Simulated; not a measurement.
# From LDA to G0W0: MoS2 (P-6m2)

Aim: the quasiparticle gap of MoS2 (P-6m2), starting from LDA.

Method: LDA, then G0W0 on it, plane waves, PAW.

### Step 1. The structure

The structure is hexagonal, space group P-6m2 (No. 187). Conventional cell: a = 3.184 Å, b = 3.184 Å, c = 28.387 Å, α = 90.00°, β = 90.00°, γ = 120.00°. Mo has 6 S at 2.41 Å nearest. Nearest to Mo lie 6 S at 2.41 Å. S has 3 Mo at 2.41 Å nearest. Nearest to S lie 3 Mo at 2.41 Å. Nearest to S lie 3 Mo at 2.41 Å. Farther neighbours and most contacts between anions are not listed.

The cell and positions are those that the Materials Project relaxed with its own functionals (PBE, PBE+U or r2SCAN), kept fixed. This is not the form that MoS2 usually takes at ambient conditions. At the settings of the band run the largest force is still 0.39 eV/Å.

The logs state that the PAW files were generated under PBE.

### Step 2. The LDA band structure

Levels along a band path and on the mesh show where this functional puts the band edges.

This step: DFT, LDA, plane waves, PAW; PAW set soft_1.

File input.yaml:

```yaml
crystal:
  lattice:
    - [3.1840155185, 0.0, 0.0]
    - [-1.5920077592, 2.757438325, 0.0]
    - [0.0, 0.0, 28.3873198]
  atoms:
    - { symbol: Mo, position: [0.66666667, 0.33333333, 0.0] }
    - { symbol: Mo, position: [0.33333333, 0.66666667, 0.77183523] }
    - { symbol: Mo, position: [0.33333333, 0.66666667, 0.22816477] }
    - { symbol: S, position: [0.33333333, 0.66666667, 0.05466588] }
    - { symbol: S, position: [0.66666667, 0.33333333, 0.82650691] }
    - { symbol: S, position: [0.66666667, 0.33333333, 0.28281249] }
    - { symbol: S, position: [0.33333333, 0.66666667, 0.94533412] }
    - { symbol: S, position: [0.66666667, 0.33333333, 0.71718751] }
    - { symbol: S, position: [0.66666667, 0.33333333, 0.17349309] }
kpoints:
  mp_grid: { grid: [12, 12, 2] }
  band_path:
    path:
      - [[0.0, 0.0, 0.0], [0.5, 0.0, 0.0], [0.33333333, 0.33333333, 0.0], [0.0, 0.0, 0.0], [0.0, 0.0, 0.5], [0.5, 0.0, 0.5], [0.33333333, 0.33333333, 0.5], [0.0, 0.0, 0.5]]
      - [[0.5, 0.0, 0.5], [0.5, 0.0, 0.0]]
      - [[0.33333333, 0.33333333, 0.5], [0.33333333, 0.33333333, 0.0]]
    npoints: 10
hamiltonian:
  xc: lda
  pseudopotentials: { kind: paw, paw: { folder: soft_1 }, xc_functional: pbe }
scf:
  occupations: { method: fermi_dirac, width: 0.02 }
  n_extra_bands: 7
output:
  eigenvalues: true
  forces: true
  stress: true
  write_density: true
  write_potential: true
  elf: true
  volumetric_format: npy
```

On the command line:

```sh
$ dft run input.yaml --threads 3 --pin off --max-ram 92160MiB --backend cuda --events-out ev --progress --plain --runs-dir out --devices 1 --max-vram 13GiB
```

Numbers of over 12 decimals in the logs are rounded to 6 here.

The log of the run:

```text
scf.n_extra_bands = 7 over 39 filled bands (N_el = 78.0): the run solves 46 bands
GPUs: using 1 of 1 available (devices: 1).
Engine: dft, x86_64-unknown-linux-gnu
Pseudopotentials: kind: paw
Pseudopotential: Mo, paw, valence charge 14, recommended cutoff 420 eV (normal), soft_1/Mo.paw
Pseudopotential: S, paw, valence charge 6, recommended cutoff 420 eV (normal), soft_1/S.paw
Functional definition: SPW92
  exchange = slater_x
  correlation = pw_c
device memory: the entry about to start is reckoned to put 5.3 GiB on a device that reports 43.9 GiB free (of which the cap on the GPU budget leaves the run 13.0 GiB)
GPU FFT provider: cuFFT
GPU libraries: cuBLAS 13.8.2, cuFFT 12.4.0, cuSOLVER 12.3.4
Crystal: 9 atoms, lattice volume = 249.233 Å³
Basis set: ecut = 420 eV, 4895 PW (Γ)
Bands: 46, of which v1, the nominal top of the filled ones, is band 39 counted from 1 (38 counted from 0)
Symmetry: 12 space group operations
Space group: P-6m2 (ITA 187), of the structure as read, at distance tolerance 6.3e-5 Å
k-points: 38 of 288 (time reversal used)
Non-local potential: Mo, projectors of the file, l = 0: 3, l = 1: 2, l = 2: 2, l = 3: 1
Non-local potential: S, projectors of the file, l = 0: 2, l = 1: 2, l = 2: 1
PAW form: soft (Blöchl's): semilocal exchange-correlation on the pseudo side does not see the compensation charge
PAW frozen core: Mo, regenerated for the run's functional, and the local potential with it (the file was generated under x = pbe(κ = 0.804, μ = 0.219515), c = pbe(β = 0.066725))
PAW frozen core: S, regenerated for the run's functional, and the local potential with it (the file was generated under x = pbe(κ = 0.804, μ = 0.219515), c = pbe(β = 0.066725))
PAW one-centre angular grid: Mo, 590 points (default); XC on 64 Gauss nodes
PAW one-centre angular grid: S, 110 points (default); XC on 64 Gauss nodes
Initial density: superposition of atomic densities (neutral atoms: chi_scale 0, normalization atom)
Initial wavefunctions: pseudopotential atomic-orbital guess
GPU buffer pool allocated for 110592 grid points (all kernels)
GPU transforms: local potential and band sums: pruned to the plane-wave sphere, on 24×24×192
Functional: x = slater, c = lda
SCF iter   1: F=—  HF=-19759.008303 eV  |F-HF|=—  |Δ(HF+E_count)|=         —  Δρ=7.09e-2  dr2=1.90e1  ethr=3.10e-3  ⟨swp⟩=8.5  Hψ=9164  notcnv=0
preconditioner: auto → Resta (q_TF=auto, 2.248 Å⁻¹)  ε∞=5.2  [insulator: Δε(μ)=1.176 eV  Ē_g=8.425 eV  σ=0.020 eV  W_gap=1.00  n_scr=20 (ndim 8)  ℏωp=17.3 eV  f_vac=0.320  D(μ)=0.00/eV (n_scr^D=0)  ε∞_Penn≈5.2  vacuum switching on, ρ_ref=5.1e-3 e/Å³]
SCF iter   2: F=—  HF=-19755.280769 eV  |F-HF|=—  |Δ(HF+E_count)|=    3.73e0  Δρ=2.83e-2  dr2=5.23e0  ethr=3.10e-3  ⟨swp⟩=4.0  Hψ=4422  notcnv=0  defer=54
SCF iter   3: F=—  HF=-19754.613550 eV  |F-HF|=—  |Δ(HF+E_count)|=   6.67e-1  Δρ=1.48e-2  dr2=5.31e-1  ethr=3.10e-3  ⟨swp⟩=3.1  Hψ=2995  notcnv=0  defer=46
SCF iter   4: F=—  HF=-19754.452928 eV  |F-HF|=—  |Δ(HF+E_count)|=   1.61e-1  Δρ=3.04e-3  dr2=5.36e-2  ethr=6.81e-4  ⟨swp⟩=3.0  Hψ=3401  notcnv=0  defer=46
SCF iter   5: F=—  HF=-19754.446552 eV  |F-HF|=—  |Δ(HF+E_count)|=   6.38e-3  Δρ=1.00e-3  dr2=4.57e-3  ethr=6.87e-5  ⟨swp⟩=3.2  Hψ=3134  notcnv=0  defer=46
SCF iter   6: F=—  HF=-19754.446217 eV  |F-HF|=—  |Δ(HF+E_count)|=   3.35e-4  Δρ=2.83e-4  dr2=6.18e-4  ethr=5.85e-6  ⟨swp⟩=2.7  Hψ=2748  notcnv=0  defer=46
SCF iter   7: F=—  HF=-19754.446115 eV  |F-HF|=—  |Δ(HF+E_count)|=   1.03e-4  Δρ=2.97e-4  dr2=5.89e-4  ethr=7.92e-7  ⟨swp⟩=2.3  Hψ=3045  notcnv=0  defer=46
SCF iter   8: F=—  HF=-19754.446110 eV  |F-HF|=—  |Δ(HF+E_count)|=   4.28e-6  Δρ=1.47e-4  dr2=1.32e-4  ethr=7.56e-7  ⟨swp⟩=2.1  Hψ=1978  notcnv=0  defer=46
SCF iter   9: F=—  HF=-19754.446053 eV  |F-HF|=—  |Δ(HF+E_count)|=   5.76e-5  Δρ=4.92e-5  dr2=1.65e-5  ethr=1.69e-7  ⟨swp⟩=2.0  Hψ=2344  notcnv=0  defer=46
SCF iter  10: F=—  HF=-19754.446312 eV  |F-HF|=—  |Δ(HF+E_count)|=   2.60e-4  Δρ=1.12e-5  dr2=1.09e-6  ethr=2.11e-8  ⟨swp⟩=2.2  Hψ=2707  notcnv=0  defer=46
SCF iter  11: F=-19754.446312 eV  HF=-19754.446312 eV  |F-HF|=1.36e-8  |Δ(HF+E_count)|=   3.31e-8  Δρ=3.31e-6  dr2=4.97e-8  ethr=1.28e-10  ⟨swp⟩=21.3  Hψ=23115  notcnv=0
SCF 1 converged in 11 iterations: F = -19754.446312 eV  dr2 = 4.97e-8
  greatest PAW one-centre occupation: 0.998 electrons in one spin orbital (limit 2), on the Mo atom at site 2 (counted from 0), in its partial waves of l = 0
device memory: the entry about to start is reckoned to put 4.2 GiB on a device that reports 39.3 GiB free (of which the cap on the GPU budget leaves the run 13.0 GiB)
NSCF: frozen V_eff on 93 k-points
WARN: The output density's exchange-correlation potential varies sharply where the density is thin. Do not read a vacuum level from v_tot or v_xc, or from such a field of the output density. On a cell that repeats whose density bears no net charge and no dipole along the vacuum's axis use v_es (v_loc + v_h of the components); under efield.dipole_correction with no amplitude use v_es + v_field, which holds any externa [...]
SCF converged after 11 iterations
Free energy (F): -19754.446312 eV
Harris-Foulkes:  -19754.446312 eV  (|F-HF|=1.36e-8)
Internal energy: -19754.446312 eV  (E = F + TS)
E sigma→0 (E₀):  -19754.446312 eV
Fermi energy:    5.267862 eV
--- Per-component energies (eV) ---
  E_band       = -931.348356
  E_kinetic    = 1902.961406
  E_local      = -40637.461171  (includes V_loc(G=0)·N_el)
  E_nonlocal   = 672.245303
  E_hartree    = 19418.150082
  E_xc         = -1054.851257
  E_vxc        = -1155.776373  (∫ρ·V_xc dr)
  E_paw        = -12760.058560  (= ΣΔE_a)
  E_vpaw       = -549.613492  (= ΣTr[D̂ρ^β])
  E_aug_tail   = 0.000116  (compensation charges beyond the density's cutoff)
  E_ewald      = 12702.230137
  E_core_change = 2.337633  (= ΣΔE_core)
  E_smearing   = -0.000000  (= −TS)
  E_closure    = -0.000000  (closes the sum)
  Σ components = -19754.446312   (vs F -19754.446312, Δ=0.00e0)
--- Forces (eV/Å), atoms counted from 1 ---
  atom   1  Mo    -0.00000000     0.00000000     0.00000000
  atom   2  Mo     0.00000000    -0.00000000     0.00210172
  atom   3  Mo     0.00000000    -0.00000000    -0.00210172
  atom   4  S      0.00000000     0.00000000    -0.30778515
  atom   5  S     -0.00000000    -0.00000000    -0.30800947
  atom   6  S     -0.00000000    -0.00000000    -0.39481428
  atom   7  S      0.00000000     0.00000000     0.30778515
  atom   8  S     -0.00000000    -0.00000000     0.39481428
  atom   9  S     -0.00000000    -0.00000000     0.30800947
  max |Σ_I F_I| component: 8.56e-17 eV/Å
--- Stress (GPa, compression-positive) ---
       -4.365400       0.000000       0.000000
        0.000000      -4.365400       0.000000
        0.000000       0.000000      -2.757301
  P = ⅓ Tr σ = -3.8294 GPa (-38.294 kbar)
--- Band table (eV; the first three rows and the last of 38) ---
  k-point 0: bands = [... 35 lower, 3.0797, 4.0350, 4.4297, 4.7122, 6.9955, 6.9955, 7.0016, 7.0016, ... 3 higher]
  k-point 1: bands = [... 35 lower, 3.0797, 4.0350, 4.4297, 4.7122, 6.9955, 6.9955, 7.0016, 7.0016, ... 3 higher]
  k-point 2: bands = [... 35 lower, 3.3966, 4.0198, 4.3589, 4.5778, 6.8524, 6.8623, 6.8775, 6.9875, ... 3 higher]
  k-point 37: bands = [... 35 lower, 2.1920, 4.1621, 4.1979, 4.2322, 5.8588, 5.8596, 5.8598, 7.0270, ... 3 higher]
```

It took 15 s on 1 × NVIDIA H100 80GB HBM3 (shared by 6 runs) with 3 threads of AMD EPYC 7R13 (Zen 3), shared host; peak memory 1.1 GiB; 22 s of CPU time.

The column dr2 measures how far the density is from self-consistency, as an energy; F and HF (Harris–Foulkes) agree once it is small.

Numbers from this step:

- pressure: -3.829 GPa
- filled bands: 39
- gap: 1.147 eV
- valence top at: Γ
- conduction bottom at: K
- least direct gap: 1.627 eV

Over mesh and path the gap is 1.147 eV, from k = Γ to k = (0.333, 0.333, 0.000). The least direct gap found is 1.627 eV, at k = (0.333, 0.333, 0.000). The program's warnings for this run: xc potential rough in thin density.

The electronic bands at the labelled points (eV, zero at the top of the highest nominally filled band):

```tsv
point	band 36	band 37	band 38	band 39	band 40	band 41	band 42	band 43
Γ	-1.63	-0.68	-0.28	0.00	2.28	2.28	2.29	2.29
halfway	-1.53	-1.21	-1.16	-1.14	1.50	1.71	1.86	1.90
M	-1.42	-1.13	-1.10	-1.08	1.74	1.75	1.76	2.20
halfway	-2.20	-0.86	-0.81	-0.78	1.60	1.63	1.66	2.49
K	-2.52	-0.55	-0.51	-0.48	1.15	1.15	1.15	2.31
halfway	-1.37	-1.26	-1.26	-1.26	1.24	1.45	1.66	1.93
Γ	-1.63	-0.68	-0.28	0.00	2.28	2.28	2.29	2.29
halfway	-1.63	-0.68	-0.28	0.00	2.28	2.28	2.29	2.29
A	-1.63	-0.68	-0.28	0.00	2.28	2.28	2.29	2.29
halfway	-1.53	-1.21	-1.16	-1.14	1.50	1.71	1.86	1.90
L	-1.42	-1.13	-1.10	-1.08	1.74	1.75	1.76	2.20
halfway	-2.20	-0.86	-0.81	-0.78	1.60	1.63	1.66	2.49
H	-2.52	-0.55	-0.51	-0.48	1.15	1.15	1.15	2.31
halfway	-1.37	-1.26	-1.26	-1.26	1.24	1.45	1.66	1.93
A	-1.63	-0.68	-0.28	0.00	2.28	2.28	2.29	2.29
jump to L	-1.42	-1.13	-1.10	-1.08	1.74	1.75	1.76	2.20
halfway	-1.42	-1.13	-1.10	-1.08	1.74	1.75	1.76	2.20
M	-1.42	-1.13	-1.10	-1.08	1.74	1.75	1.76	2.20
jump to H	-2.52	-0.55	-0.51	-0.48	1.15	1.15	1.15	2.31
halfway	-2.52	-0.55	-0.51	-0.48	1.15	1.15	1.15	2.31
K	-2.52	-0.55	-0.51	-0.48	1.15	1.15	1.15	2.31
```

ELF in the ca plane at fractional y = 0.333, with atoms of Mo and S within 0.2 Å of it. It is the smooth field of the valence electrons, not physical close to the nuclei.

Ten even steps from '0' (0.00) to '9' (0.94), each cell a mean:
```
53245431015888874224788887531000000000000000
77422100038983476225753799852000000000000000
47521100049970066225610699863100000000000000
76322210028984576225764899852000000000000000
53345531005888874223688887520000000000000000
22577764101245432232245432000000000000000000
24678875100011211332121100000000000000000000
22477764101355542222356542100000000000000000
```
Columns run along c (16.0 Å, from fractional 0.00 to 0.56 of the cell), rows up along a (3.2 Å). Atoms in or near the plane, at fractional coordinates: Mo at (0.00, 0.67), S at (0.28, 0.67), S at (0.17, 0.67).

Valence density in the ca plane at fractional y = 0.333, with atoms of Mo and S within 0.2 Å of it. It is the smooth field of the valence electrons, not physical close to the nuclei.

Values in e/Å³, 5 rows by 16 columns, each cell a mean:
```
2.1 0.3 0.1 0.1 0.7 0.8 0.3 0.7 0.8 0.1 0.0 0.0 0.0 0.0 0.0 0.0
4.8 0.3 0.0 0.1 0.9 0.8 0.3 0.8 0.8 0.2 0.0 0.0 0.0 0.0 0.0 0.0
2.2 0.3 0.1 0.1 0.7 0.8 0.3 0.7 0.8 0.1 0.0 0.0 0.0 0.0 0.0 0.0
0.4 0.5 0.2 0.0 0.2 0.3 0.6 0.4 0.2 0.0 0.0 0.0 0.0 0.0 0.0 0.0
0.3 0.5 0.2 0.0 0.2 0.3 0.6 0.3 0.2 0.0 0.0 0.0 0.0 0.0 0.0 0.0
```
Columns run along c (16.0 Å, from fractional 0.00 to 0.56 of the cell), rows up along a (3.2 Å). Atoms in or near the plane, at fractional coordinates: Mo at (0.00, 0.67), S at (0.28, 0.67), S at (0.17, 0.67).

(Continued in part 2 of 2.)

[Paths, hosts, dates, memory and timing lines, banners, echoed tables and standing remarks are left out of the program output.]

[Logs are printed without paths, hosts, clocks, repeated set-up lines and the standing remarks that a program may print on its own settings, such as how far it seeks lower states.]

[Runs of the session that timed out or met a known fault of the program may be left out.]

[Cells called generated may have been cut or substituted from an entry of the Crystallography Open Database or the Materials Project.]

[Hosts, paths, dates, database ids (printed as entryN), source tags and the programs' standing remarks are cut or masked in the printed files.]

[Where an RPA ε∞ is given, it is that of the G0W0 mesh and is not shown converged in it. Names of k-points follow the symmetry that the program found, which can be lower than the space group named. Band edges on a path are those of the sampled points; other points can move an edge, and change direct to indirect where valleys lie close.]

[Hybrid gaps are those of their k-mesh and are not shown converged in it.]
